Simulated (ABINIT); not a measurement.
# Converging GW for WO3 (Pm-3m) in ABINIT, part 2 of 2

Aim: raise bands and screening cutoff together for WO3 (Pm-3m) and follow gap and time.

ABINIT 10.8.3; PBEsol and many-body steps on it, plane waves. Known limits of the many-body steps: not at the basis limit; no spin-orbit coupling; coarse k mesh.

So far. Step 3 (Screening, 4×4×4 mesh, 141 bands, screening to 125.2 eV): Local fields lower ε∞ by 4 %. On a Γ-centred mesh this coarse the value itself is usually too large, while a short band sum pulls it down. Step 4 (141 bands, 125.2 eV): The gap on the mesh goes from 0.59 eV to 1.36 eV, a correction of +0.77 eV.

## (6) 214 bands, 170.3 eV

This step: G0W0 on PBEsol, plane waves, norm-conserving pseudopotentials.

run.abi

```
acell 3*1.0 Angstrom
rprim 
  3.806204750000 0.000000000000 0.000000000000
  0.000000000000 3.806204750000 0.000000000000
  0.000000000000 0.000000000000 3.806204750000
ntypat 2
znucl 74 8
natom 4
typat 1 2 2 2
xred 
  0.000000000000 0.000000000000 0.000000000000
  0.000000000000 0.000000000000 0.500000000000
  0.000000000000 0.500000000000 0.000000000000
  0.500000000000 0.000000000000 0.000000000000
pp_dirpath "pseudos"
pseudos "W.upf, O.upf"
ecut 36
ngkpt 4 4 4
nshiftk 1
shiftk 0 0 0
kptopt 1
chksymbreak 0
istwfk *1
occopt 1
irdwfk 1
optdriver 4
nband 214
gwcalctyp 0
ecutsigx 36
symsigma 1
nkptgw 4
kptgw 
  0.5000000000 0.5000000000 0.5000000000
  0.0000000000 0.0000000000 0.0000000000
  0.5000000000 0.0000000000 0.0000000000
  0.5000000000 0.5000000000 0.0000000000
bdgw 
  14 19
  14 19
  15 19
  14 18
ecuteps 6.26
irdscr 1
ppmodel 1
indata_prefix "in"
outdata_prefix "out"
tmpdata_prefix "tmp"
```

Started as:

```console
> OMP_NUM_THREADS=1 mpirun -n 4 abinit run.abi > log
```

Output:

```text
.Version 10.8.3 of ABINIT. v10.8.2 released Aug 2026.

 Symmetries : space group Pm -3 m (#221); Bravais cP (primitive cubic)
[... echo of the input left out ...]
== DATASET  1 ==================================================================
-   mpi_nproc: 4, omp_nthreads: 1 (-1 if OMP is not activated)

--- !DatasetInfo
iteration_state: {dtset: 1, }
dimensions: {natom: 4, nkpt: 10, mband: 214, nsppol: 1, nspinor: 1, nspden: 1, mpw: 3887, }
cutoff_energies: {ecut:  36.0, pawecutdg:  -1.0, }
electrons: {nelect:   3.20000000E+01, charge:   0.00000000E+00, occopt:   1.00000000E+00, tsmear:   1.00000000E-02, }

 SIGMA: Calculation of the GW corrections

 Based on a program developped by R.W. Godby, V. Olevano, G. Onida, and L. Reining.
 Incorporated in ABINIT by V. Olevano, G.-M. Rignanese, and M. Torrent.
.Using double precision arithmetic ; gwpc =  8

[... cell and pseudopotentials left out ...]
--------------------------------------------------------------------------------

 ==== K-mesh for the wavefunctions ====
 Number of points in the irreducible wedge :    10
[... list of points left out ...]
 Together with 48 symmetry operations and time-reversal symmetry
 yields    64 points in the full Brillouin Zone.

 ==== Q-mesh for screening function ====
 Number of points in the irreducible wedge :    10
[... list of points left out ...]
 Together with 48 symmetry operations and time-reversal symmetry
 yields    64 points in the full Brillouin Zone.

 vcoul_init : cutoff-mode = AUXILIARY_FUNCTION
 q-points for optical limit:   1
     1)      0.000010    0.000020    0.000030
 setmesh: FFT mesh size selected  =    40x   40x   40
          total number of points  =        64000

 Number of electrons calculated from density =   32.0000; Expected =   32.0000
[...]
matrix elements of self-energy operator (all in [eV])

 Perturbative Calculation

--- !SelfEnergy_ee
iteration_state: {dtset: 1, }
kpoint     : [   0.500,    0.500,    0.500, ]
spin       : 1
KS_gap     :    5.511
QP_gap     :    6.523
Delta_QP_KS:    1.012
data: !SigmaeeData |
     Band     E0 <VxcDFT>   SigX SigC(E0)      Z dSigC/dE  Sig(E)    E-E0       E
       14   3.722 -20.343 -25.363   4.894   0.744  -0.344 -20.437  -0.094   3.628
       15   3.722 -20.343 -25.363   4.894   0.744  -0.344 -20.437  -0.094   3.628
       16   3.722 -20.343 -25.363   4.894   0.744  -0.344 -20.437  -0.094   3.628
[...]
--- !SelfEnergy_ee
iteration_state: {dtset: 1, }
kpoint     : [   0.000,    0.000,    0.000, ]
spin       : 1
KS_gap     :    1.637
QP_gap     :    2.472
Delta_QP_KS:    0.835
data: !SigmaeeData |
     Band     E0 <VxcDFT>   SigX SigC(E0)      Z dSigC/dE  Sig(E)    E-E0       E
[...]
--- !SelfEnergy_ee
iteration_state: {dtset: 1, }
kpoint     : [   0.500,    0.000,    0.000, ]
spin       : 1
KS_gap     :    1.716
QP_gap     :    2.557
Delta_QP_KS:    0.841
data: !SigmaeeData |
     Band     E0 <VxcDFT>   SigX SigC(E0)      Z dSigC/dE  Sig(E)    E-E0       E
[...]
--- !SelfEnergy_ee
iteration_state: {dtset: 1, }
kpoint     : [   0.500,    0.500,    0.000, ]
spin       : 1
KS_gap     :    4.131
QP_gap     :    5.116
Delta_QP_KS:    0.984
data: !SigmaeeData |
     Band     E0 <VxcDFT>   SigX SigC(E0)      Z dSigC/dE  Sig(E)    E-E0       E
[...]
17   7.842 -19.361 -13.690  -4.516   0.769  -0.301 -18.473   0.888   8.730
       18   7.842 -19.361 -13.690  -4.516   0.769  -0.301 -18.473   0.888   8.730

== END DATASET(S) ==============================================================
================================================================================

 -outvars: echo values of variables after computation  --------
           etotal      0.0000000000E+00
            nband         214
             nkpt          10
          spgroup         221
 [... the other variables as echoed above ...]

 Calculation completed.
```

Elapsed: 57 s, on 4 MPI ranks of Arm Neoverse V1, shared host; peak memory 1.3 GiB.

This step gave:

```
G0W0 gap on the mesh                         : 1.321 eV
starting gap on the mesh                     : 0.5854 eV
k of the valence top                         : 0.5, 0.5, 0.5
k of the conduction bottom                   : 0, 0, 0
Z at the valence top                         : 0.744
Z at the conduction bottom                   : 0.802
least direct G0W0 gap on the computed points : 2.472 eV
```

Against G0W0 in ABINIT (4×4×4 mesh, 141 bands, screening to 125.2 eV, Godby-Needs plasmon pole), the gap moves by −0.034 eV.

## (7) Screening, 4×4×4 mesh, 318 bands, screening to 225.3 eV

This step: RPA screening on PBEsol, plane waves, norm-conserving pseudopotentials.

run.abi, as its differences from that of step 6:

```diff
@@ -25,21 +25,8 @@
 irdwfk 1
-optdriver 4
-nband 214
-gwcalctyp 0
-ecutsigx 36
-symsigma 1
-nkptgw 4
-kptgw 
-  0.5000000000 0.5000000000 0.5000000000
-  0.0000000000 0.0000000000 0.0000000000
-  0.5000000000 0.0000000000 0.0000000000
-  0.5000000000 0.5000000000 0.0000000000
-bdgw 
-  14 19
-  14 19
-  15 19
-  14 18
-ecuteps 6.26
-irdscr 1
-ppmodel 1
+optdriver 3
+nband 318
+ecuteps 8.28
+inclvkb 2
+awtr 1
+symchi 1
 indata_prefix "in"
```

Output:

```text
.Version 10.8.3 of ABINIT. v10.8.2 released Aug 2026.

 Symmetries : space group Pm -3 m (#221); Bravais cP (primitive cubic)
[... echo of the input left out ...]
== DATASET  1 ==================================================================
-   mpi_nproc: 4, omp_nthreads: 1 (-1 if OMP is not activated)

--- !DatasetInfo
iteration_state: {dtset: 1, }
dimensions: {natom: 4, nkpt: 10, mband: 318, nsppol: 1, nspinor: 1, nspden: 1, mpw: 3887, }
cutoff_energies: {ecut:  36.0, pawecutdg:  -1.0, }
[...]
--------------------------------------------------------------------------------
[... chi0 elements left out ...]
 For q-point:  0.000010 0.000020 0.000030
  dielectric constant =  15.7106
  dielectric constant without local fields =  16.4307

  Average fulfillment of the sum rule on Im[epsilon] for q-point    1 :     90.80  [%]
[... wings left out ...]
  q-point number  2        q = ( 0.250000, 0.000000, 0.000000) [r.l.u.]
--------------------------------------------------------------------------------
[... chi0 elements left out ...]
  Average fulfillment of the sum rule on Im[epsilon] for q-point    2 :     96.32  [%]

 [... 8 further q-points ...]
```

Elapsed: 5.4 min, on 4 MPI ranks; peak memory 2.2 GiB; 21 min of CPU time.

This step gave:

| Property | Result |
| --- | --- |
| ε∞ with local fields, on this mesh, along the program's q direction | 15.71 |
| the same without local fields | 16.43 |
| plasma frequency | 28.29 eV |
| plane waves in the screening matrix | 437 |

## (8) 318 bands, 225.3 eV

This step: G0W0 on PBEsol, plane waves, norm-conserving pseudopotentials.

run.abi, as its differences from that of step 7:

```diff
@@ -25,8 +25,21 @@
 irdwfk 1
-optdriver 3
+optdriver 4
 nband 318
+gwcalctyp 0
+ecutsigx 36
+symsigma 1
+nkptgw 4
+kptgw 
+  0.5000000000 0.5000000000 0.5000000000
+  0.0000000000 0.0000000000 0.0000000000
+  0.5000000000 0.0000000000 0.0000000000
+  0.5000000000 0.5000000000 0.0000000000
+bdgw 
+  14 19
+  14 19
+  15 19
+  14 18
 ecuteps 8.28
-inclvkb 2
-awtr 1
-symchi 1
+irdscr 1
+ppmodel 1
 indata_prefix "in"
```

Output:

```text
.Version 10.8.3 of ABINIT. v10.8.2 released Aug 2026.

 Symmetries : space group Pm -3 m (#221); Bravais cP (primitive cubic)
[... echo of the input left out ...]
== DATASET  1 ==================================================================
-   mpi_nproc: 4, omp_nthreads: 1 (-1 if OMP is not activated)

--- !DatasetInfo
iteration_state: {dtset: 1, }
dimensions: {natom: 4, nkpt: 10, mband: 318, nsppol: 1, nspinor: 1, nspden: 1, mpw: 3887, }
cutoff_energies: {ecut:  36.0, pawecutdg:  -1.0, }
[...]
Band     E0 <VxcDFT>   SigX SigC(E0)      Z dSigC/dE  Sig(E)    E-E0       E
[...]
17   7.842 -19.361 -13.690  -4.686   0.765  -0.307 -18.607   0.754   8.596
       18   7.842 -19.361 -13.690  -4.686   0.765  -0.307 -18.607   0.754   8.596

== END DATASET(S) ==============================================================
================================================================================

 -outvars: echo values of variables after computation  --------
           etotal      0.0000000000E+00
            nband         318
             nkpt          10
          spgroup         221
 [... the other variables as echoed above ...]

 Calculation completed.
```

Elapsed: 3.6 min, on 4 MPI ranks; peak memory 2.4 GiB.

This step gave:

* G0W0 gap on the mesh: 1.324 eV
* starting gap on the mesh: 0.5854 eV
* k of the valence top: 0.5, 0.5, 0.5
* k of the conduction bottom: 0, 0, 0
* least direct G0W0 gap on the computed points: 2.479 eV

Against G0W0 in ABINIT (4×4×4 mesh, 214 bands, screening to 170.3 eV, Godby-Needs plasmon pole), the gap moves by +0.003 eV.

## (9) Screening, 4×4×4 mesh, 481 bands, screening to 300.4 eV

This step: RPA screening on PBEsol, plane waves, norm-conserving pseudopotentials.

run.abi, as its differences from that of step 8:

```diff
@@ -25,21 +25,8 @@
 irdwfk 1
-optdriver 4
-nband 318
-gwcalctyp 0
-ecutsigx 36
-symsigma 1
-nkptgw 4
-kptgw 
-  0.5000000000 0.5000000000 0.5000000000
-  0.0000000000 0.0000000000 0.0000000000
-  0.5000000000 0.0000000000 0.0000000000
-  0.5000000000 0.5000000000 0.0000000000
-bdgw 
-  14 19
-  14 19
-  15 19
-  14 18
-ecuteps 8.28
-irdscr 1
-ppmodel 1
+optdriver 3
+nband 481
+ecuteps 11.04
+inclvkb 2
+awtr 1
+symchi 1
 indata_prefix "in"
```

Output:

```text
.Version 10.8.3 of ABINIT. v10.8.2 released Aug 2026.

 Symmetries : space group Pm -3 m (#221); Bravais cP (primitive cubic)
[... echo of the input left out ...]
== DATASET  1 ==================================================================
-   mpi_nproc: 4, omp_nthreads: 1 (-1 if OMP is not activated)

--- !DatasetInfo
iteration_state: {dtset: 1, }
dimensions: {natom: 4, nkpt: 10, mband: 481, nsppol: 1, nspinor: 1, nspden: 1, mpw: 3887, }
cutoff_energies: {ecut:  36.0, pawecutdg:  -1.0, }
[...]
--------------------------------------------------------------------------------
[... chi0 elements left out ...]
 For q-point:  0.000010 0.000020 0.000030
  dielectric constant =  15.7062
  dielectric constant without local fields =  16.4310

  Average fulfillment of the sum rule on Im[epsilon] for q-point    1 :     95.43  [%]
[... wings left out ...]
  q-point number  2        q = ( 0.250000, 0.000000, 0.000000) [r.l.u.]
--------------------------------------------------------------------------------
[... chi0 elements left out ...]
  Average fulfillment of the sum rule on Im[epsilon] for q-point    2 :     99.12  [%]

 [... 8 further q-points ...]
```

It took 12 min on 4 MPI ranks; peak memory 3.1 GiB.

Numbers from this step:

```
ε∞ with local fields, on this mesh, along the program's q direction : 15.71
the same without local fields                                       : 16.43
plasma frequency                                                    : 28.29 eV
plane waves in the screening matrix                                 : 619
```

## (10) 481 bands, 300.4 eV

This step: G0W0 on PBEsol, plane waves, norm-conserving pseudopotentials.

run.abi, as its differences from that of step 9:

```diff
@@ -25,8 +25,21 @@
 irdwfk 1
-optdriver 3
+optdriver 4
 nband 481
+gwcalctyp 0
+ecutsigx 36
+symsigma 1
+nkptgw 4
+kptgw 
+  0.5000000000 0.5000000000 0.5000000000
+  0.0000000000 0.0000000000 0.0000000000
+  0.5000000000 0.0000000000 0.0000000000
+  0.5000000000 0.5000000000 0.0000000000
+bdgw 
+  14 19
+  14 19
+  15 19
+  14 18
 ecuteps 11.04
-inclvkb 2
-awtr 1
-symchi 1
+irdscr 1
+ppmodel 1
 indata_prefix "in"
```

Output:

```text
.Version 10.8.3 of ABINIT. v10.8.2 released Aug 2026.

 Symmetries : space group Pm -3 m (#221); Bravais cP (primitive cubic)
[... echo of the input left out ...]
== DATASET  1 ==================================================================
-   mpi_nproc: 4, omp_nthreads: 1 (-1 if OMP is not activated)

--- !DatasetInfo
iteration_state: {dtset: 1, }
dimensions: {natom: 4, nkpt: 10, mband: 481, nsppol: 1, nspinor: 1, nspden: 1, mpw: 3887, }
cutoff_energies: {ecut:  36.0, pawecutdg:  -1.0, }
[...]
Band     E0 <VxcDFT>   SigX SigC(E0)      Z dSigC/dE  Sig(E)    E-E0       E
[...]
17   7.842 -19.361 -13.690  -4.813   0.764  -0.308 -18.705   0.656   8.498
       18   7.842 -19.361 -13.690  -4.813   0.764  -0.308 -18.705   0.656   8.498

== END DATASET(S) ==============================================================
================================================================================

 -outvars: echo values of variables after computation  --------
           etotal      0.0000000000E+00
            nband         481
             nkpt          10
          spgroup         221
 [... the other variables as echoed above ...]

 Calculation completed.
```

Wall time 11 min (4 MPI ranks); peak memory 3.6 GiB; 42 min of CPU time.

Numbers from this step:

```yaml
g0w0_gap_on_the_mesh: 1.340 eV
starting_gap_on_the_mesh: 0.5854 eV
k_of_the_valence_top: 0.5, 0.5, 0.5
k_of_the_conduction_bottom: 0, 0, 0
least_direct_g0w0_gap_on_the_computed_points: 2.497 eV
```

Against G0W0 in ABINIT (4×4×4 mesh, 318 bands, screening to 225.3 eV, Godby-Needs plasmon pole), the gap moves by +0.016 eV.

## (11) Screening, 4×4×4 mesh, 706 bands, screening to 390.5 eV

This step: RPA screening on PBEsol, plane waves, norm-conserving pseudopotentials.

run.abi, as its differences from that of step 10:

```diff
@@ -25,21 +25,8 @@
 irdwfk 1
-optdriver 4
-nband 481
-gwcalctyp 0
-ecutsigx 36
-symsigma 1
-nkptgw 4
-kptgw 
-  0.5000000000 0.5000000000 0.5000000000
-  0.0000000000 0.0000000000 0.0000000000
-  0.5000000000 0.0000000000 0.0000000000
-  0.5000000000 0.5000000000 0.0000000000
-bdgw 
-  14 19
-  14 19
-  15 19
-  14 18
-ecuteps 11.04
-irdscr 1
-ppmodel 1
+optdriver 3
+nband 706
+ecuteps 14.35
+inclvkb 2
+awtr 1
+symchi 1
 indata_prefix "in"
```

Output:

```text
.Version 10.8.3 of ABINIT. v10.8.2 released Aug 2026.

 Symmetries : space group Pm -3 m (#221); Bravais cP (primitive cubic)
[... echo of the input left out ...]
== DATASET  1 ==================================================================
-   mpi_nproc: 4, omp_nthreads: 1 (-1 if OMP is not activated)

--- !DatasetInfo
iteration_state: {dtset: 1, }
dimensions: {natom: 4, nkpt: 10, mband: 706, nsppol: 1, nspinor: 1, nspden: 1, mpw: 3887, }
cutoff_energies: {ecut:  36.0, pawecutdg:  -1.0, }
[...]
--------------------------------------------------------------------------------
[... chi0 elements left out ...]
 For q-point:  0.000010 0.000020 0.000030
  dielectric constant =  15.7033
  dielectric constant without local fields =  16.4311

  Average fulfillment of the sum rule on Im[epsilon] for q-point    1 :     98.30  [%]
[... wings left out ...]
  q-point number  2        q = ( 0.250000, 0.000000, 0.000000) [r.l.u.]
--------------------------------------------------------------------------------
[... chi0 elements left out ...]
  Average fulfillment of the sum rule on Im[epsilon] for q-point    2 :    100.85  [%]

 [... 8 further q-points ...]
```

The job ended after 35 min (4 MPI ranks; peak memory 5.1 GiB; 2.3 h of CPU time).

Numbers from this step:

* ε∞ with local fields, on this mesh, along the program's q direction: 15.70
* the same without local fields: 16.43
* plasma frequency: 28.29 eV
* plane waves in the screening matrix: 949

## (12) 706 bands, 390.5 eV

This step: G0W0 on PBEsol, plane waves, norm-conserving pseudopotentials.

run.abi, as its differences from that of step 11:

```diff
@@ -25,8 +25,21 @@
 irdwfk 1
-optdriver 3
+optdriver 4
 nband 706
+gwcalctyp 0
+ecutsigx 36
+symsigma 1
+nkptgw 4
+kptgw 
+  0.5000000000 0.5000000000 0.5000000000
+  0.0000000000 0.0000000000 0.0000000000
+  0.5000000000 0.0000000000 0.0000000000
+  0.5000000000 0.5000000000 0.0000000000
+bdgw 
+  14 19
+  14 19
+  15 19
+  14 18
 ecuteps 14.35
-inclvkb 2
-awtr 1
-symchi 1
+irdscr 1
+ppmodel 1
 indata_prefix "in"
```

Output:

```text
.Version 10.8.3 of ABINIT. v10.8.2 released Aug 2026.

 Symmetries : space group Pm -3 m (#221); Bravais cP (primitive cubic)
[... echo of the input left out ...]
== DATASET  1 ==================================================================
-   mpi_nproc: 4, omp_nthreads: 1 (-1 if OMP is not activated)

--- !DatasetInfo
iteration_state: {dtset: 1, }
dimensions: {natom: 4, nkpt: 10, mband: 706, nsppol: 1, nspinor: 1, nspden: 1, mpw: 3887, }
cutoff_energies: {ecut:  36.0, pawecutdg:  -1.0, }
[...]
Band     E0 <VxcDFT>   SigX SigC(E0)      Z dSigC/dE  Sig(E)    E-E0       E
[...]
17   7.842 -19.361 -13.690  -4.907   0.765  -0.306 -18.777   0.585   8.427
       18   7.842 -19.361 -13.690  -4.907   0.765  -0.306 -18.777   0.585   8.427

== END DATASET(S) ==============================================================
================================================================================

 -outvars: echo values of variables after computation  --------
           etotal      0.0000000000E+00
            nband         706
             nkpt          10
          spgroup         221
 [... the other variables as echoed above ...]

 Calculation completed.
```

The job ended after 36 min (4 MPI ranks; peak memory 6.6 GiB; 2.4 h of CPU time).

Numbers from this step:

```
G0W0 gap on the mesh                         : 1.355 eV
starting gap on the mesh                     : 0.5854 eV
k of the valence top                         : 0.5, 0.5, 0.5
k of the conduction bottom                   : 0, 0, 0
least direct G0W0 gap on the computed points : 2.515 eV
```

Against G0W0 in ABINIT (4×4×4 mesh, 481 bands, screening to 300.4 eV, Godby-Needs plasmon pole), the gap moves by +0.015 eV.

## (13) Side by side

Times are wall times on 4 MPI ranks of Arm Neoverse V1, shared host, good to a factor of about two. A run's time includes the screening step that it read.

```tsv
run	mesh	bands	screening cutoff (eV)	DFT gap (eV)	gap on the mesh (eV)	direct (eV)	ε∞ used	time
141 bands, 125.2 eV	4×4×4	141	125.2	0.585	1.355	2.502	15.73	87 s
214 bands, 170.3 eV	4×4×4	214	170.3	0.585	1.321	2.472	15.73	2.9 min
318 bands, 225.3 eV	4×4×4	318	225.3	0.585	1.324	2.479	15.71	9 min
481 bands, 300.4 eV	4×4×4	481	300.4	0.585	1.340	2.497	15.71	23 min
706 bands, 390.5 eV	4×4×4	706	390.5	0.585	1.355	2.515	15.70	71 min
```

## (14) Summary of results

```
141 bands, 125.2 eV : 1.355 eV
214 bands, 170.3 eV : 1.321 eV
318 bands, 225.3 eV : 1.324 eV
481 bands, 300.4 eV : 1.340 eV
706 bands, 390.5 eV : 1.355 eV
known limits        : not at the basis limit; no spin-orbit coupling; coarse k mesh
```

From the first rung to the last the gap moves by +0.00 eV for 49 times the time. The 4×4×4 mesh is coarse for this cell, which bears on the long-range parts of exchange and screening. The many-body steps are scalar-relativistic: spin-orbit coupling is not in them.

[Paths, hosts, dates, memory and timing lines, banners, echoed tables and standing remarks are left out of the program output.]

[Logs are printed without paths, hosts, clocks, repeated set-up lines and the standing remarks that a program may print on its own settings, such as how far it seeks lower states.]

[Runs of the session that timed out or met a known fault of the program may be left out.]

[Hosts, paths, dates, database ids (printed as entryN), source tags and the programs' standing remarks are cut or masked in the printed files.]

[G0W0 gaps are taken among the corrected bands and points alone; a level outside them can change the order at an edge.]

[Where the unnamed code stands beside ABINIT at settings called matched, ABINIT's density can come from a denser mesh and the files from another edition; pairs whose starting gaps differed by over 0.03 eV were left out, so agreement reads better than it is.]
